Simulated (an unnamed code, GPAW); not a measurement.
# Accuracy in the optics of Ga2SeO (model structure), part 2 of 2

Settings are changed, step by step, from a base run on Ga2SeO (model structure). The structure is a model built here, which may or may not match a known phase. The cell is first relaxed with the unnamed code.

GPAW 26.7.0; DFT, PBE, plane-wave PAW (GPAW data sets), scalar-relativistic, RPA, optical limit.

So far. Step 3 (Ground state): There is a gap, 0.38 eV on this mesh (points off the mesh can give less), so no carriers' term is needed. Step 6 (Fewer bands): The static polarisability goes from 4.77 to 4.73 Å.

## Step 7: Broadening, 0.3 eV

The broadening is typed; it stands in for lifetimes and for the finite mesh, and it sets peak heights.

The input, df.py:

```python
from gpaw.response.df import DielectricFunction

df = DielectricFunction('full.gpw', frequencies={'type': 'nonlinear', 'domega0': 0.03, 'omega2': 8},
                        ecut=50,
                        eta=0.3,
                        nbands=50,
                        truncation='2D',
                        txt='df.txt')
for direction in ['x']:
    df.get_polarizability(xc='RPA', direction=direction, filename=f'df_{direction}.csv')
```

Command:

```console
OMP_NUM_THREADS=1 python df.py
```

Numbers of over 12 decimals in the logs are rounded to 6 here.

What it wrote:

```text
Using integrator: PointIntegrator
NonLinearFrequencyDescriptor(from 0.000 to 40.525 eV, 437 points)
Nonperiodic BCs:  [False False  True]
Using integrator: PointIntegrator
NonLinearFrequencyDescriptor(from 0.000 to 40.525 eV, 437 points)
Nonperiodic BCs:  [False False  True]

Calculating chi0 body with:
    Ground state adapter containing:
    Number of spins: 1
    Number of kpoints: 576
    Number of irreducible kpoints: 61
    Number of completely occupied states: 9
    Number of partially occupied states: 9

    Linear response parametrization:
    q_c: [0.0, 0.0, 0.0]
[...]
Calculating chi0 optical extensions with:
    Ground state adapter containing:
    Number of spins: 1
    Number of kpoints: 576
    Number of irreducible kpoints: 61
    Number of completely occupied states: 9
    Number of partially occupied states: 9

    Linear response parametrization:
    Number of frequency points: 437
    Planewave cutoff: 50.0
    Number of bands: 50
    Number of planewaves: 137
    Broadening (eta): 0.3
Integrating chi0 head and wings.

Symmetries of q_c:
    Direct symmetries (Uq -> q): 6
    Indirect symmetries (TUq -> q): 6
In total 12 allowed symmetries.

61 groups of equivalent kpoints. 89.409722% reduction.

Integral kind: spectral function wings
```

Numbers from this step:

```
static polarisability along x : 4.435 Å
strongest absorbance peak     : 5.825 eV
peak absorbance               : 14.96 %
```

The absorbance of the free sheet has structure finer than the step of the table below, so its rows give means over 0.5 eV, whole bins alone (the curve runs from 0 to 19.0 eV). Peaks (eV: height): base run 2.78: 7.08, 4.56: 19.0, 5.17: 13.0, 5.71: 20.6, 6.71: 17.5, 7.21: 16.4, 8.33: 11.0; broadening, 0.3 eV 5.82: 15.0.

The runs together. The absorbance of the free sheet by photon energy; means over each step:

```
photon energy (eV)  base run (%)  broadening, 0.3 eV (%)
               0.5         0.408                   0.223
               1.0         0.233                   0.319
               1.5         0.192                   0.451
               2.0         0.443                    1.10
               2.5          3.47                    3.08
               3.0          5.96                    4.81
               3.5          3.94                    5.42
               4.0          9.12                    8.97
               4.5          16.9                    13.0
               5.0          11.3                    12.0
               5.5          13.9                    13.3
               6.0          15.7                    14.5
               6.5          14.7                    14.0
               7.0          14.3                    13.7
               7.5          13.9                    12.9
               8.0          10.0                    10.8
               8.5          9.85                    9.78
               9.0          8.51                    8.74
               9.5          7.40                    7.81
              10.0          7.22                    7.51
              10.5          7.57                    7.42
              11.0          6.40                    6.88
              11.5          6.92                    6.77
              12.0          6.45                    6.48
              12.5          5.99                    5.93
              13.0          4.69                    5.13
              13.5          4.83                    4.79
              14.0          3.77                    4.17
              14.5          3.49                    3.76
              15.0          3.30                    3.52
              15.5          3.05                    3.28
              16.0          2.86                    3.08
              16.5          2.74                    2.98
              17.0          2.85                    2.92
              17.5          2.63                    2.79
              18.0          2.63                    2.70
              18.5          2.30                    2.52
```

The static polarisability goes from 4.77 to 4.44 Å.

## Step 8: One more variant

In this try the input is made faulty on purpose, to show what that does.

df.py, as its differences from that of step 7:

```diff
@@ -4,4 +4,4 @@
                         ecut=50,
-                        eta=0.3,
-                        nbands=50,
+                        eta=0.05,
+                        nbands=110,
                         truncation='2D',
```

Command:

```console
OMP_NUM_THREADS=1 python df.py
```

What it wrote:

```text

--- standard output ---
[traceback left out]
AssertionError: (110, 56)
```

The run ended with an error.

The fault put into the input: more bands than the ground-state file holds.

The base run's input doesn't have this fault.

## Step 9: Local-field cutoff, 20 eV

The size of the dielectric matrix is changed.

The input, df.py:

```python
from gpaw.response.df import DielectricFunction

df = DielectricFunction('full.gpw', frequencies={'type': 'nonlinear', 'domega0': 0.03, 'omega2': 8},
                        ecut=20,
                        eta=0.05,
                        nbands=50,
                        truncation='2D',
                        txt='df.txt')
for direction in ['z']:
    df.get_polarizability(xc='RPA', direction=direction, filename=f'df_{direction}.csv')
```

Command:

```console
OMP_NUM_THREADS=1 python df.py
```

What it wrote:

```text
Using integrator: PointIntegrator
NonLinearFrequencyDescriptor(from 0.000 to 40.525 eV, 437 points)
Nonperiodic BCs:  [False False  True]
Using integrator: PointIntegrator
NonLinearFrequencyDescriptor(from 0.000 to 40.525 eV, 437 points)
Nonperiodic BCs:  [False False  True]

Calculating chi0 body with:
    Ground state adapter containing:
    Number of spins: 1
    Number of kpoints: 576
    Number of irreducible kpoints: 61
    Number of completely occupied states: 9
    Number of partially occupied states: 9

    Linear response parametrization:
    q_c: [0.0, 0.0, 0.0]
[...]
Calculating chi0 optical extensions with:
    Ground state adapter containing:
    Number of spins: 1
    Number of kpoints: 576
    Number of irreducible kpoints: 61
    Number of completely occupied states: 9
    Number of partially occupied states: 9

    Linear response parametrization:
    Number of frequency points: 437
    Planewave cutoff: 20.0
    Number of bands: 50
    Number of planewaves: 57
    Broadening (eta): 0.05
Integrating chi0 head and wings.

Symmetries of q_c:
    Direct symmetries (Uq -> q): 6
    Indirect symmetries (TUq -> q): 6
In total 12 allowed symmetries.

61 groups of equivalent kpoints. 89.409722% reduction.

Integral kind: spectral function wings
```

The local-field cutoff is low, so local fields may not be converged.

The Im polarisability per area has structure finer than the step of the table below, so its rows give means over 1 eV, whole bins alone (the curve runs from 0 to 19.0 eV). Peaks (eV: height): base run 5.3: 0.223, 14.8: 0.874, 15.9: 1.23, 18.5: 1.02; local-field cutoff, 20 eV 5.3: 0.200, 15.9: 1.27, 18.5: 1.02.

The runs together. Table of Im polarisability per area by photon energy; means over each step:

```
photon energy (eV)  base run (Å)  local-field cutoff, 20 eV (Å)
                 1        7.8e-4                         7.6e-4
                 2       0.00789                        0.00862
                 3        0.0603                         0.0577
                 4        0.0427                         0.0399
                 5        0.0844                         0.0778
                 6        0.0599                         0.0557
                 7        0.0847                         0.0853
                 8        0.0972                         0.0952
                 9        0.0928                         0.0905
                10         0.172                          0.168
                11         0.274                          0.265
                12         0.282                          0.280
                13         0.313                          0.329
                14         0.455                          0.464
                15         0.804                          0.831
                16          1.12                           1.14
                17          1.02                          0.998
                18         0.884                          0.888
```

## Step 10: Tetrahedron sum

Another way to do the sum over the zone.

The input, df.py:

```python
from gpaw.response.df import DielectricFunction

df = DielectricFunction('full.gpw', frequencies={'type': 'nonlinear', 'domega0': 0.03, 'omega2': 8},
                        ecut=50,
                        eta=0.05,
                        nbands=50,
                        truncation='2D',
                        integrationmode='tetrahedron integration',
                        txt='df.txt')
for direction in ['x']:
    df.get_polarizability(xc='RPA', direction=direction, filename=f'df_{direction}.csv')
```

Command:

```console
OMP_NUM_THREADS=1 python df.py
```

What it wrote:

```text
Using integrator: TetrahedronIntegrator
NonLinearFrequencyDescriptor(from 0.000 to 40.525 eV, 437 points)
Nonperiodic BCs:  [False False  True]
Using integrator: TetrahedronIntegrator
NonLinearFrequencyDescriptor(from 0.000 to 40.525 eV, 437 points)
Nonperiodic BCs:  [False False  True]

Calculating chi0 body with:
    Ground state adapter containing:
    Number of spins: 1
    Number of kpoints: 576
    Number of irreducible kpoints: 61
    Number of completely occupied states: 9
    Number of partially occupied states: 9

    Linear response parametrization:
[...]
61 groups of equivalent kpoints. 89.409722% reduction.

Calculating chi0 optical extensions with:
    Ground state adapter containing:
    Number of spins: 1
    Number of kpoints: 576
    Number of irreducible kpoints: 61
    Number of completely occupied states: 9
    Number of partially occupied states: 9

    Linear response parametrization:
    Number of frequency points: 437
    Planewave cutoff: 50.0
    Number of bands: 50
    Number of planewaves: 137
    Broadening (eta): 0.05
Integrating chi0 head and wings.

Symmetries of q_c:
    Direct symmetries (Uq -> q): 6
    Indirect symmetries (TUq -> q): 6
In total 12 allowed symmetries.

61 groups of equivalent kpoints. 89.409722% reduction.
```

This step gave:

- static polarisability along x: 5.012 Å

The tetrahedron sum gives smoother curves; where it departs from the point sum, at least one of the two isn't converged on this mesh.

The absorbance of the free sheet has structure finer than the step of the table below, so its rows give means over 0.5 eV, whole bins alone (the curve runs from 0 to 19.0 eV). Peaks (eV: height): base run 2.78: 7.08, 4.56: 19.0, 5.17: 13.0, 5.71: 20.6, 6.71: 17.5, 7.21: 16.4, 8.33: 11.0; tetrahedron sum 2.82: 7.09, 3.85: 10.8, 4.42: 19.6, 5.71: 19.7, 6.66: 16.2.

The runs together. Table of absorbance of the free sheet by photon energy; means over each step:

```
photon energy (eV)  base run (%)  tetrahedron sum (%)
               0.5         0.408                0.550
               1.0         0.233                0.375
               1.5         0.192                0.236
               2.0         0.443                0.509
               2.5          3.47                 3.31
               3.0          5.96                 6.25
               3.5          3.94                 4.31
               4.0          9.12                 9.25
               4.5          16.9                 17.5
               5.0          11.3                 12.0
               5.5          13.9                 14.4
               6.0          15.7                 15.7
               6.5          14.7                 14.7
               7.0          14.3                 14.7
               7.5          13.9                 14.5
               8.0          10.0                 10.1
               8.5          9.85                 10.1
               9.0          8.51                 8.64
               9.5          7.40                 7.44
              10.0          7.22                 7.03
              10.5          7.57                 7.71
              11.0          6.40                 6.54
              11.5          6.92                 6.78
              12.0          6.45                 6.81
              12.5          5.99                 6.10
              13.0          4.69                 4.89
              13.5          4.83                 4.74
              14.0          3.77                 3.83
              14.5          3.49                 3.56
              15.0          3.30                 3.22
              15.5          3.05                 3.07
              16.0          2.86                 2.81
              16.5          2.74                 2.79
              17.0          2.85                 2.87
              17.5          2.63                 2.61
              18.0          2.63                 2.55
              18.5          2.30                 2.31
```

The static polarisability goes from 4.77 to 5.01 Å.

## Step 11: Runs side by side

Missteps, static runs and runs along another axis are left out of this table.

The runs compared:

```
no.                       run  static polarisability along x (Å)
  1  dielectric function, RPA                              4.774
  2               fewer bands                              4.726
  3        broadening, 0.3 eV                              4.435
  4           tetrahedron sum                              5.012
```

## Step 12: Outcome

| Item | Value |
| --- | --- |
| static polarisability along x | 4.77 Å |

**Reading.** The static polarisability, missteps apart, moves most in “broadening, 0.3 eV” (-7 %), “tetrahedron sum” (+5 %) and “fewer bands” (-1 %). On the mesh the gap is 0.38 eV and the least direct gap 0.38 eV. Across the runs of step 11 the static polarisability along x runs from 4.44 Å (broadening, 0.3 eV) to 5.01 Å (tetrahedron sum). Excitons and phonon-assisted transitions are missing; PBE gaps are as a rule too small, which pulls the onset down and the polarisability up. The curves end at 19 eV, about where the summed bands run out. GPAW gives the polarisability directly, with the Coulomb interaction cut off across the sheet. In this version of GPAW the matrix elements of the optical limit are incomplete, which can lower ε − 1 by up to a tenth where first-row anions or d states rule, and shift it by more in d metals. In the base run the sum runs over mesh points 0.09 Å⁻¹ apart with no interpolation, so peaks are partly noise of the mesh; over so small a direct gap single mesh points weigh heavily, so ε∞, n and their changes from run to run can be far off.

[Machine, clock and banner lines and Python warnings are left out of the logs.]

[Logs are printed without paths, hosts, clocks, repeated set-up lines and the standing remarks that a program may print on its own settings, such as how far it seeks lower states.]

[Hosts, paths, dates, database ids (printed as entryN), source tags and the programs' standing remarks are cut or masked in the printed files.]
